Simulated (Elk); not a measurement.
# Magnetic state of CrSBr from several starts, part 2 of 2

A self-consistent run ends on one state, which hangs on the start. Several orders of CrSBr are started in Elk and their energies compared.

Elk 11.2.3 (patched build); PBE with U = 3.50 eV on Cr d; all-electron APW+lo, Dirac cores, scalar-relativistic bands.

So far. Step 2 (Start 1: ferro ++): After 23 cycles the largest moment stands at 3.02 μB.

### Step 3. Start 2: antiferro +-

Reversing part of the moments tests the sign of the couplings between them.

elk.in

```
tasks
  0

xctype
  20

rgkmax
  7.0

nempty
  8

swidth
  0.003675

reducebf
  0.6

epsengy
  1e-05

maxscl
  100

lmaxi
  3

spinpol
  .true.

sppath
  './'

avec
  6.69049246085 0.00000000000 0.00000000000
  0.00000000000 8.98653938987 0.00000000000
  0.00000000000 0.00000000000 15.86244112001

atoms
  3
  'Cr.in'
  2
  0.5000000000 0.0000000000 0.8787434000   0.000000 0.000000 -0.300000
  0.0000000000 0.5000000000 0.1212566000   0.000000 0.000000 0.300000
  'S.in'
  2
  0.5000000000 0.5000000000 0.9295014300   0.000000 0.000000 0.000000
  0.0000000000 0.0000000000 0.0704985700   0.000000 0.000000 0.000000
  'Br.in'
  2
  0.0000000000 0.0000000000 0.6659578600   0.000000 0.000000 0.000000
  0.5000000000 0.5000000000 0.3340421400   0.000000 0.000000 0.000000

ngridk
  8 6 4

dft+u
  1 1
  1 2 0.128623 0.000000
```

The run is started by

```sh
OMP_NUM_THREADS=4 elk
```

Numbers of over 12 decimals in the logs are rounded to 6 here.

Output:

```text
Warning(init1): few empty states an atom for a second variation :    8.000000000
 they are its basis, with spin, DFT+U, afieldc (12 by default), in Hartree-Fock and RDMFT; 30 and more for pressures
Warning(gndstate): core states of species 2 leak from the muffin-tin :   0.1067859071E-03
Warning(gndstate): forces or DFT+U at lmaxo under 8 : 6
  [figures from our tests cut]: type lmaxo 8 and lmaxapw 10

--- INFO.OUT ---
┌─────────────────────────┐
│ Elk code version 11.2.3 │
└─────────────────────────┘

All units are atomic (Hartree, Bohr, etc.)

┌─────────────────────────────────────────────────┐
│ Ground-state run starting from atomic densities │
└─────────────────────────────────────────────────┘

Lattice vectors :
   6.690492461       0.000000000       0.000000000
   0.000000000       8.986539390       0.000000000
   0.000000000       0.000000000       15.86244112

Species : 1 (Cr)
 parameters loaded from : Cr.in
 name : chromium
 nuclear charge    :   -24.00000000
 electronic charge :    24.00000000
 atomic mass :    94783.09202
 muffin-tin radius :    2.317752789
 number of radial points in muffin-tin :    993
 inner part over the whole radius :   0.9960200686E-02
 number on inner part of muffin-tin    :    699
 approximate nuclear radius :   0.6987106690E-04
 number of mesh points to nuclear radius :    329
 atomic positions (lattice), magnetic fields (Cartesian) :
  1 :   0.25000000  0.25000000  0.37874340    0.00000000  0.00000000 -0.30000000
  2 :  -0.25000000 -0.25000000 -0.37874340    0.00000000  0.00000000  0.30000000

Species : 2 (S)
 parameters loaded from : S.in
 name : sulphur
 nuclear charge    :   -16.00000000
 electronic charge :    16.00000000
 atomic mass :    58450.91931
 muffin-tin radius :    2.138473664
 number of radial points in muffin-tin :    793
 inner part over the whole radius :   0.9975579363E-02
 number on inner part of muffin-tin    :    554
 approximate nuclear radius :   0.6195814986E-04
 number of mesh points to nuclear radius :    251
 atomic positions (lattice), magnetic fields (Cartesian) :
  1 :   0.25000000 -0.25000000  0.42950143    0.00000000  0.00000000  0.00000000
  2 :  -0.25000000  0.25000000 -0.42950143    0.00000000  0.00000000  0.00000000

Species : 3 (Br)
 parameters loaded from : Br.in
 name : bromine
 nuclear charge    :   -35.00000000
 electronic charge :    35.00000000
 atomic mass :    145656.0816
 muffin-tin radius :    2.384437191
 number of radial points in muffin-tin :    993
 inner part over the whole radius :   0.9952922933E-02
 number on inner part of muffin-tin    :    703
 approximate nuclear radius :   0.7858070945E-04
 number of mesh points to nuclear radius :    344
 atomic positions (lattice), magnetic fields (Cartesian) :
  1 :  -0.25000000  0.25000000  0.16595786    0.00000000  0.00000000  0.00000000
  2 :   0.25000000 -0.25000000 -0.16595786    0.00000000  0.00000000  0.00000000

Total number of atoms per unit cell :    6
Total muffin-tin volume :    299.8094807
 ratio of muffin-tin to unit cell volume :   0.3143581840

Spin treatment :
 spin-polarised
 global magnetic field (Cartesian) :    0.000000000       0.000000000       0.000000000
 collinear magnetisation in z-direction

Number of Bravais lattice symmetries :    8
Number of crystal symmetries         :    8
Crystal has inversion symmetry
Real symmetric eigensolver will be used

k-point grid :      8     6     4
k-point offset :    0.000000000       0.000000000       0.000000000
k-point set is reduced with full crystal symmetry group
Total number of k-points :       60

Muffin-tin radius times maximum |G+k| :    7.000000000
 using average radius
Maximum |G+k| for APW functions       :    3.069877587
Maximum (1/2)|G+k|²                   :    4.712074200
Maximum |G| for potential and density :    12.00000000
Constant for pseudocharge density :    7
 order of it for each species :   14  14  14
 order of it for pair densities of each species (exact exchange by exxq0 0: 14) :   10   8  11
Radial integration step length :    1

G-vector grid sizes :     27    35    63
Number of G-vectors :    27815

Maximum angular momentum used for
 APW functions            :    8
 outer part of muffin-tin :    6
 inner part of muffin-tin :    3

Number of empty states         :     48
Total number of valence states :    172
Total number of core states    :     76

Third-order local-orbitals added for an l without core states : T
Total number of local-orbitals :     96

Exchange-correlation functional :     20     0     0
 Perdew-Burke-Ernzerhof, Phys. Rev. Lett. 77, 3865 (1996)
 gradient requirement :    1
 generalised gradient approximation (GGA)

DFT+U calculation
 fully localised limit (FLL)
 see Phys. Rev. B 52, R5467 (1995)
 species : 1 (Cr), l = 2, U =   0.12862300, J =   0.00000000

Smearing type :    3
 Fermi-Dirac
Smearing width :   0.3675000000E-02
Effective electronic temperature (K) :    1160.473216

Mixing type :    3
 Broyden mixing, J. Phys. A: Math. Gen. 17, L317 (1984)

Kohn-Sham potential initialised from atomic data

┌──────────────────────────────┐
│ Self-consistent loop started │
└──────────────────────────────┘

┌─────────────────┐
│ Loop number : 1 │
└─────────────────┘

Energies :
 Fermi                       :     0.94245752003828E-01
 sum of occupied eigenvalues :     -4721.6208404776
 electron kinetic            :      8262.0274387849
 core electron kinetic       :      7573.6415276937
 Coulomb                     :     -16043.648812621
 Coulomb potential           :     -12562.170202198
 nuclear-nuclear             :     -932.99802605190
 electron-nuclear            :     -17679.022604698
 Hartree                     :      2568.3718181289
 Madelung                    :     -9762.5637115227
 xc potential                :     -421.28724484459
 xc effective B-field        :    -0.224061
 external B-field            :      0.000000
 exchange                    :     -325.55152243331
 correlation                 :     -6.834391
 DFT+U                       :     0.213377
 electron entropic           :    -0.27218043178933E-02
 total energy                :     -8113.7966322747
 (external B-field energy excluded from total)

Density of states at Fermi energy :    51.71118682
 (states/Hartree/unit cell)

Estimated indirect band gap :   0.5052570741E-02
 from k-point 1 to k-point 42
Estimated direct band gap   :   0.9959613877E-02
 at k-point 42

Charges :
 core                        :    76.00000000
 valence                     :    74.00000000
 interstitial                :    10.03408345
 muffin-tins (core leakage)
  species : 1 (Cr)
   atom 1                    :    21.51483164     ( -0.2214565455E-06)
   atom 2                    :    21.51483164     ( -0.2214565455E-06)
  species : 2 (S)
   atom 1                    :    14.87555317     (  0.1051156713E-03)
   atom 2                    :    14.87555317     (  0.1051156713E-03)
  species : 3 (Br)
   atom 1                    :    33.59257346     (  0.2549739786E-04)
   atom 2                    :    33.59257346     (  0.2549739786E-04)
 total in muffin-tins        :    139.9659166
 total calculated charge     :    150.0000740
 total charge                :    150.0000000
 error                       :   0.7398473727E-04

Moments :
 interstitial                :   0.9255930758E-16
 muffin-tins
  species : 1 (Cr)
   atom 1                    :    2.199656738
   atom 2                    :   -2.199656738
  species : 2 (S)
   atom 1                    :   0.1016557271E-01
   atom 2                    :  -0.1016557271E-01
  species : 3 (Br)
   atom 1                    :   0.2496509943E-01
   atom 2                    :  -0.2496509943E-01
 total in muffin-tins        :    0.000000000
 total moment                :   0.9255930758E-16

[... earlier loops left out ...]

┌──────────────────┐
│ Loop number : 25 │
└──────────────────┘

Energies :
 Fermi                       :     0.116486
 sum of occupied eigenvalues :     -4709.5360802080
 electron kinetic            :      8273.1900740408
 core electron kinetic       :      7572.2593236915
 Coulomb                     :     -16053.390277861
 Coulomb potential           :     -12549.383338916
 nuclear-nuclear             :     -932.99802605190
 electron-nuclear            :     -17711.241329310
 Hartree                     :      2590.8490775002
 Madelung                    :     -9778.6986084031
 xc potential                :     -432.95668509366
 xc effective B-field        :    -0.386130
 external B-field            :      0.000000
 exchange                    :     -326.78029388288
 correlation                 :     -6.835461
 DFT+U                       :     0.352616
 electron entropic           :    -0.38619177284697E-04
 total energy                :     -8113.4633809695
 (external B-field energy excluded from total)

Density of states at Fermi energy :   0.3842532888
 (states/Hartree/unit cell)

Estimated indirect band gap :   0.3852705458E-01
 from k-point 1 to k-point 41
Estimated direct band gap   :   0.3875625676E-01
 at k-point 1

Charges :
 core                        :    76.00000000
 valence                     :    74.00000000
 interstitial                :    9.319817021
 muffin-tins (core leakage)
  species : 1 (Cr)
   atom 1                    :    22.42116709     ( -0.2214592225E-06)
   atom 2                    :    22.42116709     ( -0.2214592225E-06)
  species : 2 (S)
   atom 1                    :    14.43610647     (  0.1067859071E-03)
   atom 2                    :    14.43610647     (  0.1067859071E-03)
  species : 3 (Br)
   atom 1                    :    33.48281793     (  0.2561262638E-04)
   atom 2                    :    33.48281793     (  0.2561262638E-04)
 total in muffin-tins        :    140.6801830
 total calculated charge     :    150.0003286
 total charge                :    150.0000000
 error                       :   0.3286370189E-03

Moments :
 interstitial                :  -0.1171056869E-15
 muffin-tins
  species : 1 (Cr)
   atom 1                    :    2.962121424
   atom 2                    :   -2.962121424
  species : 2 (S)
   atom 1                    :   0.2824605069E-01
   atom 2                    :  -0.2824605069E-01
  species : 3 (Br)
   atom 1                    :  -0.3210015399E-01
   atom 2                    :   0.3210015399E-01
 total in muffin-tins        :    0.000000000
 total moment                :  -0.1171056869E-15

┌──────────────────────────────┐
│ Self-consistent loop stopped │
└──────────────────────────────┘

Warning : core states of species 2 leak from the muffin-tin :   0.1067859071E-03

Warning : forces or DFT+U at lmaxo under 8 : 6

Wrote STATE.OUT
```

It took 15 min on 4 threads of Arm Neoverse V1, shared host; peak memory 0.55 GiB.

Spin moment in the muffin-tin sphere by atom:

| atom | spin moment in the muffin-tin sphere (μB) |
| --- | --- |
| Cr1 | 2.96 |
| Cr2 | -2.96 |
| S3 | 0.03 |
| S4 | -0.03 |
| Br5 | -0.03 |
| Br6 | 0.03 |

Read from the output:

- density of states at the Fermi level: 0.01412 states/eV/cell
- moment between the spheres: 0 μB
- magnetization: 0 μB
- final state: antiferromagnetic

It lies 50.6 meV a seeded atom over the first start, and its largest moment is 2.96 μB against 3.02 μB.

### Step 4. Order 3, typed as no spin polarisation

A run without seeds gives the energy of the state without moments.

Changes to elk.in since step 3:

```diff
@@ -15,5 +15,2 @@
 
-reducebf
-  0.6
-
 epsengy
@@ -26,5 +23,2 @@
   3
-
-spinpol
-  .true.
 
@@ -42,4 +36,4 @@
   2
-  0.5000000000 0.0000000000 0.8787434000   0.000000 0.000000 -0.300000
-  0.0000000000 0.5000000000 0.1212566000   0.000000 0.000000 0.300000
+  0.5000000000 0.0000000000 0.8787434000   0.000000 0.000000 0.000000
+  0.0000000000 0.5000000000 0.1212566000   0.000000 0.000000 0.000000
   'S.in'
```

The run is started by

```sh
OMP_NUM_THREADS=4 elk
```

Output:

```text
Warning(init1): few empty states an atom for a second variation :    8.000000000
 they are its basis, with spin, DFT+U, afieldc (12 by default), in Hartree-Fock and RDMFT; 30 and more for pressures
Warning(gndstate): core states of species 2 leak from the muffin-tin :   0.1060819036E-03
Warning(gndstate): forces or DFT+U at lmaxo under 8 : 6
  [figures from our tests cut]: type lmaxo 8 and lmaxapw 10

--- INFO.OUT ---
┌─────────────────────────┐
│ Elk code version 11.2.3 │
└─────────────────────────┘

[...]
species : 3 (Br)
   atom 1                    :    33.45991992     (  0.2553894323E-04)
   atom 2                    :    33.45991992     (  0.2553894323E-04)
 total in muffin-tins        :    140.6019500
 total calculated charge     :    150.0002432
 total charge                :    150.0000000
 error                       :   0.2432027650E-03

┌──────────────────────────────┐
│ Self-consistent loop stopped │
└──────────────────────────────┘

Warning : core states of species 2 leak from the muffin-tin :   0.1060819036E-03

Warning : forces or DFT+U at lmaxo under 8 : 6

Wrote STATE.OUT

[key lines of the parts left out:]
total energy                :     -8113.2556242563
```

The job ended after 7.9 min (4 threads; peak memory 0.4 GiB; 31 min of CPU time).

Read from the output:

| Property | Result |
| --- | --- |
| density of states at the Fermi level | 6.311 states/eV/cell |
| final state | non-magnetic (no spin polarisation) |

It lies 2877 meV a seeded atom over the first start.

### Step 5. Ranking

These are free energies at a smearing of 0.1 eV, so its entropy term is in the differences. They are divided by the number of seeded atoms, so that cells of unlike size compare.

Orders:

| start | final state | typed order kept | energy over the lowest (meV a seeded atom) | largest sphere moment (μB) | net moment (μB a primitive cell) | DOS at the Fermi level (states/eV a primitive cell) | mesh matched | CPU time (s) |
| --- | --- | --- | --- | --- | --- | --- | --- | --- |
| ferro ++ | ferromagnetic | yes | 0 | 3.019 | 6 | 0.01573 | yes | 3263 |
| antiferro +- | antiferromagnetic | yes | 50.58 | 2.962 | 0 | 0.01412 | yes | 3553 |
| no spin polarisation | non-magnetic | - | 2877 | 0 | 0 | 6.311 | yes | 1854 |

### Step 6. Outcome

| Item | Value |
| --- | --- |
| lowest state found | ferromagnetic (typed ferro ++) |
| largest site moment | 3.02 μB |
| next state | antiferromagnetic, 50.6 meV a seeded atom higher |
| run without spin seeds, over the lowest | 2877 meV a seeded atom |

**Reading.** The lowest state found is ferromagnetic, reached from the start ferro ++, with moments up to 3.02 μB. The next state costs 51 meV a seeded atom. Under a U a spinless open shell is left with part-filled orbitals, which the U penalises, so its energy is no clean measure of what the moments gain. Only 3 starts are shown; other collinear patterns, canted and longer-period orders are not. Computed site moments are spin alone, inside the muffin-tin sphere; measured ones also hold the orbital part and what lies outside the sphere, and fluctuations can lower them. With a GGA and lmaxo under 10 this build's totals carry angular errors that reach some ten meV an atom in oxides, so smaller differences are in doubt.

Computed beside measured:

| quantity | measured | PBE with U = 3.50 eV on Cr d |
| --- | --- | --- |
| moment (Cr) (μB) | 3.09 | 3.02 (-2.3 %) |

Measured values from arxiv:2203.11785 (2022).

Verdict: The moment is off by -2.3 %. No cell relaxation is part of this session.

[Logs and program files are shortened in this print: banners, set-up blocks, solver, clock and traceback lines can be left out without a mark of their own.]

[Logs are printed without paths, hosts, clocks, repeated set-up lines and the standing remarks that a program may print on its own settings, such as how far it seeks lower states.]

[Hosts, paths, dates, database ids (printed as entryN), source tags and the programs' standing remarks are cut or masked in the printed files.]

[Where a cell is said to come from a database of computed structures, the database is the Materials Project.]
